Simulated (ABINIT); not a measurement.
## NaHO (R3m): G0W0 in ABINIT against the k mesh

Wanted: the cheapest k mesh that holds the gap of NaHO (R3m).

Method: LDA and many-body steps on it, plane waves, in ABINIT 10.8.3.

This is a report of a sequence of runs, with most program output left out.

### Step 1. The structure

The structure is trigonal, space group R3m (No. 160). Conventional cell: a = 3.811 Å, b = 3.811 Å, c = 7.622 Å, α = 90.00°, β = 90.00°, γ = 120.00°. Na has 3 H at 2.26 Å and 6 O at 2.44 to 2.65 Å nearest. Nearest to H lie 1 O at 0.97 Å and 3 Na at 2.26 Å. O has 1 H at 0.97 Å and 6 Na at 2.44 to 2.65 Å nearest. Farther neighbours and most contacts between anions are not listed.

The cell and positions are those that the Materials Project relaxed with its own functionals (PBE, PBE+U or r2SCAN), kept fixed.

### Step 2. Empty states on the mesh, 4×4×4 mesh, 63 bands

This step: ABINIT 10.8.3; DFT, LDA, plane waves, norm-conserving pseudopotentials.

The sums over transitions need many empty states on a uniform mesh; this step solves for them.

Input file run.abi:

```
acell 3*1.0 Angstrom
rprim 
  1.905653384186 1.100229494321 2.540512334809
  -1.905653384186 1.100229494321 2.540512334809
  -0.000000000000 -2.200458988704 2.540512334782
ntypat 3
znucl 11 1 8
natom 3
typat 1 2 3
xred 
  0.014030000000 0.014030000000 0.014030000000
  0.613306000000 0.613306000000 0.613306000000
  0.485869000000 0.485869000000 0.485869000000
pp_dirpath "pseudos"
pseudos "Na.upf, H.upf, O.upf"
ecut 38
ngkpt 4 4 4
nshiftk 1
shiftk 0 0 0
kptopt 1
chksymbreak 0
iscf -2
irdden 1
istwfk *1
nband 63
nbdbuf 4
tolwfr 1e-09
nstep 60
prtvol 0
indata_prefix "in"
outdata_prefix "out"
tmpdata_prefix "tmp"
```

Run with:

```console
$ OMP_NUM_THREADS=1 mpirun -n 4 abinit run.abi > log
```

Elapsed: 23 s, on 4 MPI ranks of Arm Neoverse N1, shared host; peak memory 0.27 GiB.

This step gave:

```yaml
gap: 3.075 eV
k_of_the_valence_top: 0, 0, 0
k_of_the_conduction_bottom: 0, 0, 0
least_direct_gap: 3.075 eV
k_points_computed: 13
lowest_point_of_the_top_converged_band_above_the_valence_top: 72.7023 eV
```

On this mesh the gap is 3.075 eV.

The density comes from a self-consistent run that is not shown.

### Step 3. Empty states on the mesh, 2×2×2 mesh, 25 bands

run.abi: that of step 2 with these lines changed.

```diff
@@ -16,3 +16,3 @@
 ecut 38
-ngkpt 4 4 4
+ngkpt 2 2 2
 nshiftk 1
@@ -24,3 +24,3 @@
 istwfk *1
-nband 63
+nband 25
 nbdbuf 4
```

It took 3.9 s on 4 MPI ranks; peak memory 0.24 GiB; 15 s of CPU time.

This step gave:

```yaml
gap: 3.075 eV
k_of_the_valence_top: 0, 0, 0
k_of_the_conduction_bottom: 0, 0, 0
least_direct_gap: 3.075 eV
k_points_computed: 4
lowest_point_of_the_top_converged_band_above_the_valence_top: 26.50 eV
```

On this mesh the gap is 3.075 eV.

### Step 4. Empty states on the mesh, 6×6×6 mesh, 25 bands

run.abi: that of step 3 with these lines changed.

```diff
@@ -16,3 +16,3 @@
 ecut 38
-ngkpt 2 2 2
+ngkpt 6 6 6
 nshiftk 1
```

Run time: 11 s. Hardware: 4 MPI ranks; peak memory 0.26 GiB; 44 s of CPU time.

This step gave:

| Quantity | Value |
| --- | --- |
| gap | 3.075 eV |
| k of the valence top | 0, 0, 0 |
| k of the conduction bottom | 0, 0, 0 |
| least direct gap | 3.075 eV |
| k points computed | 32 |
| lowest point of the top converged band, above the valence top | 26.50 eV |

On this mesh the gap is 3.075 eV.

### Step 5. Screening, 2×2×2 mesh, 21 bands, screening to 106.1 eV

The RPA dielectric matrix is built and inverted for each q.

This step: RPA screening on LDA, plane waves, norm-conserving pseudopotentials.

run.abi: that of step 4 with these lines changed.

```diff
@@ -16,3 +16,3 @@
 ecut 38
-ngkpt 6 6 6
+ngkpt 2 2 2
 nshiftk 1
@@ -21,10 +21,11 @@
 chksymbreak 0
-iscf -2
-irdden 1
 istwfk *1
-nband 25
-nbdbuf 4
-tolwfr 1e-09
-nstep 60
-prtvol 0
+occopt 1
+irdwfk 1
+optdriver 3
+nband 21
+ecuteps 3.9
+inclvkb 2
+awtr 1
+symchi 1
 indata_prefix "in"
```

Run time: 3.4 s. Hardware: 4 MPI ranks; peak memory 0.3 GiB; 13 s of CPU time.

Numbers from this step:

```yaml
eps_infinity_with_local_fields_on_this_mesh_along_the_program_s_q_direction: 3.037
the_same_without_local_fields: 3.301
plasma_frequency: 26.27 eV
plane_waves_in_the_screening_matrix: 77
```

Local fields lower ε∞ by 8 %. On a Γ-centred mesh this coarse the value itself is usually too large, while a short band sum pulls it down.

### Step 6. 2×2×2

This step: G0W0 on LDA, plane waves, norm-conserving pseudopotentials.

run.abi: that of step 5 with these lines changed.

```diff
@@ -24,8 +24,15 @@
 irdwfk 1
-optdriver 3
+optdriver 4
 nband 21
+gwcalctyp 0
+ecutsigx 38
+symsigma 1
+nkptgw 1
+kptgw 
+  0.0000000000 0.0000000000 0.0000000000
+bdgw 
+  7 11
 ecuteps 3.9
-inclvkb 2
-awtr 1
-symchi 1
+irdscr 1
+ppmodel 1
 indata_prefix "in"
```

Run time: 3.2 s. Hardware: 4 MPI ranks; peak memory 0.28 GiB.

This step gave:

```
G0W0 gap on the points computed              : 5.863 eV
starting gap on the mesh                     : 3.075 eV
k of the valence top                         : 0, 0, 0
k of the conduction bottom                   : 0, 0, 0
Z at the valence top                         : 0.789
Z at the conduction bottom                   : 0.855
least direct G0W0 gap on the computed points : 5.863 eV
```

### Step 7. Screening, 4×4×4 mesh, 21 bands, screening to 106.1 eV

This step: RPA screening on LDA, plane waves, norm-conserving pseudopotentials.

run.abi: that of step 6 with these lines changed.

```diff
@@ -16,3 +16,3 @@
 ecut 38
-ngkpt 2 2 2
+ngkpt 4 4 4
 nshiftk 1
@@ -24,15 +24,8 @@
 irdwfk 1
-optdriver 4
+optdriver 3
 nband 21
-gwcalctyp 0
-ecutsigx 38
-symsigma 1
-nkptgw 1
-kptgw 
-  0.0000000000 0.0000000000 0.0000000000
-bdgw 
-  7 11
 ecuteps 3.9
-irdscr 1
-ppmodel 1
+inclvkb 2
+awtr 1
+symchi 1
 indata_prefix "in"
```

Wall time 11 s (4 MPI ranks); peak memory 0.42 GiB.

Numbers from this step:

| Quantity | Value |
| --- | --- |
| ε∞ with local fields, on this mesh, along the program's q direction | 2.335 |
| the same without local fields | 2.532 |
| plasma frequency | 26.27 eV |
| plane waves in the screening matrix | 77 |

### Step 8. 4×4×4

The self-energy is evaluated for the states that the input lists, and the levels follow from it, in one-shot runs by the linearised quasiparticle equation.

This step: G0W0 on LDA, plane waves, norm-conserving pseudopotentials.

run.abi: that of step 7 with these lines changed.

```diff
@@ -24,8 +24,15 @@
 irdwfk 1
-optdriver 3
+optdriver 4
 nband 21
+gwcalctyp 0
+ecutsigx 38
+symsigma 1
+nkptgw 1
+kptgw 
+  0.0000000000 0.0000000000 0.0000000000
+bdgw 
+  7 11
 ecuteps 3.9
-inclvkb 2
-awtr 1
-symchi 1
+irdscr 1
+ppmodel 1
 indata_prefix "in"
```

Elapsed: 4 s, on 4 MPI ranks; peak memory 0.4 GiB.

Numbers from this step:

| Quantity | Value |
| --- | --- |
| G0W0 gap on the points computed | 6.050 eV |
| starting gap on the mesh | 3.075 eV |
| k of the valence top | 0, 0, 0 |
| k of the conduction bottom | 0, 0, 0 |
| Z at the valence top | 0.785 |
| Z at the conduction bottom | 0.865 |
| least direct G0W0 gap on the computed points | 6.050 eV |

The gap on the mesh goes from 3.07 eV to 6.05 eV, a correction of +2.98 eV.

### Step 9. Screening, 6×6×6 mesh, 21 bands, screening to 106.1 eV

This step: RPA screening on LDA, plane waves, norm-conserving pseudopotentials.

run.abi: that of step 8 with these lines changed.

```diff
@@ -16,3 +16,3 @@
 ecut 38
-ngkpt 4 4 4
+ngkpt 6 6 6
 nshiftk 1
@@ -24,15 +24,8 @@
 irdwfk 1
-optdriver 4
+optdriver 3
 nband 21
-gwcalctyp 0
-ecutsigx 38
-symsigma 1
-nkptgw 1
-kptgw 
-  0.0000000000 0.0000000000 0.0000000000
-bdgw 
-  7 11
 ecuteps 3.9
-irdscr 1
-ppmodel 1
+inclvkb 2
+awtr 1
+symchi 1
 indata_prefix "in"
```

Run time: 60 s. Hardware: 4 MPI ranks; peak memory 0.67 GiB; 4 min of CPU time.

Numbers from this step:

```yaml
eps_infinity_with_local_fields_on_this_mesh_along_the_program_s_q_direction: 2.296
the_same_without_local_fields: 2.492
plasma_frequency: 26.27 eV
plane_waves_in_the_screening_matrix: 77
```

### Step 10. 6×6×6

This step: G0W0 on LDA, plane waves, norm-conserving pseudopotentials.

run.abi: that of step 9 with these lines changed.

```diff
@@ -24,8 +24,15 @@
 irdwfk 1
-optdriver 3
+optdriver 4
 nband 21
+gwcalctyp 0
+ecutsigx 38
+symsigma 1
+nkptgw 1
+kptgw 
+  0.0000000000 0.0000000000 0.0000000000
+bdgw 
+  7 11
 ecuteps 3.9
-inclvkb 2
-awtr 1
-symchi 1
+irdscr 1
+ppmodel 1
 indata_prefix "in"
```

Wall time 4.6 s (4 MPI ranks); peak memory 0.54 GiB.

Numbers from this step:

```yaml
g0w0_gap_on_the_points_computed: 6.026 eV
starting_gap_on_the_mesh: 3.075 eV
k_of_the_valence_top: 0, 0, 0
k_of_the_conduction_bottom: 0, 0, 0
least_direct_g0w0_gap_on_the_computed_points: 6.026 eV
```

Against the run before, the gap moves by −0.024 eV.

### Step 11. Side by side

Times are wall times on 4 MPI ranks of Arm Neoverse N1, shared host, good to a factor of about two. A run's time includes the screening step that it read.

```
  run   mesh  bands  screening cutoff (eV)  DFT gap (eV)  gap on the mesh (eV)  direct (eV)  ε∞ used   time
2×2×2  2×2×2     21                  106.1         3.075                 5.863        5.863     3.04  6.7 s
4×4×4  4×4×4     21                  106.1         3.075                 6.050        6.050     2.33   15 s
6×6×6  6×6×6     21                  106.1         3.075                 6.026        6.026     2.30   64 s
```

### Step 12. What came out

* 2×2×2: 5.863 eV
* 4×4×4: 6.050 eV
* 6×6×6: 6.026 eV
* known limits: not at the basis limit; coarse k mesh

What this shows: The setting moved: k mesh. From 2×2×2 to 6×6×6 the gap moves by +0.16 eV, for 9.7 times the time, not steadily: it passes through 6.05 eV. The last step still moves it by −0.024 eV. Bands and screening cutoff are coupled, so a series along one setting does not show full convergence. Bands and cutoff are finite, so the gap is not at the basis limit. The miss can reach some tenths of an eV and take either sign; the mesh is an error of its own. In the G0W0 runs levels were corrected at 1 k point alone, so a gap called «on the mesh» is the least over those, and an edge elsewhere would be missed. The 2×2×2 mesh is coarse for this cell, which bears on the long-range parts of exchange and screening.

[Paths, hosts, dates, memory and timing lines, banners, echoed tables and standing remarks are left out of the program output.]

[Logs are printed without paths, hosts, clocks, repeated set-up lines and the standing remarks that a program may print on its own settings, such as how far it seeks lower states.]

[Runs of the session that timed out or met a known fault of the program may be left out.]

[Hosts, paths, dates, database ids (printed as entryN), source tags and the programs' standing remarks are cut or masked in the printed files.]

[G0W0 gaps are taken among the corrected bands and points alone; a level outside them can change the order at an edge.]

[Where the unnamed code stands beside ABINIT at settings called matched, ABINIT's density can come from a denser mesh and the files from another edition; pairs whose starting gaps differed by over 0.03 eV were left out, so agreement reads better than it is.]
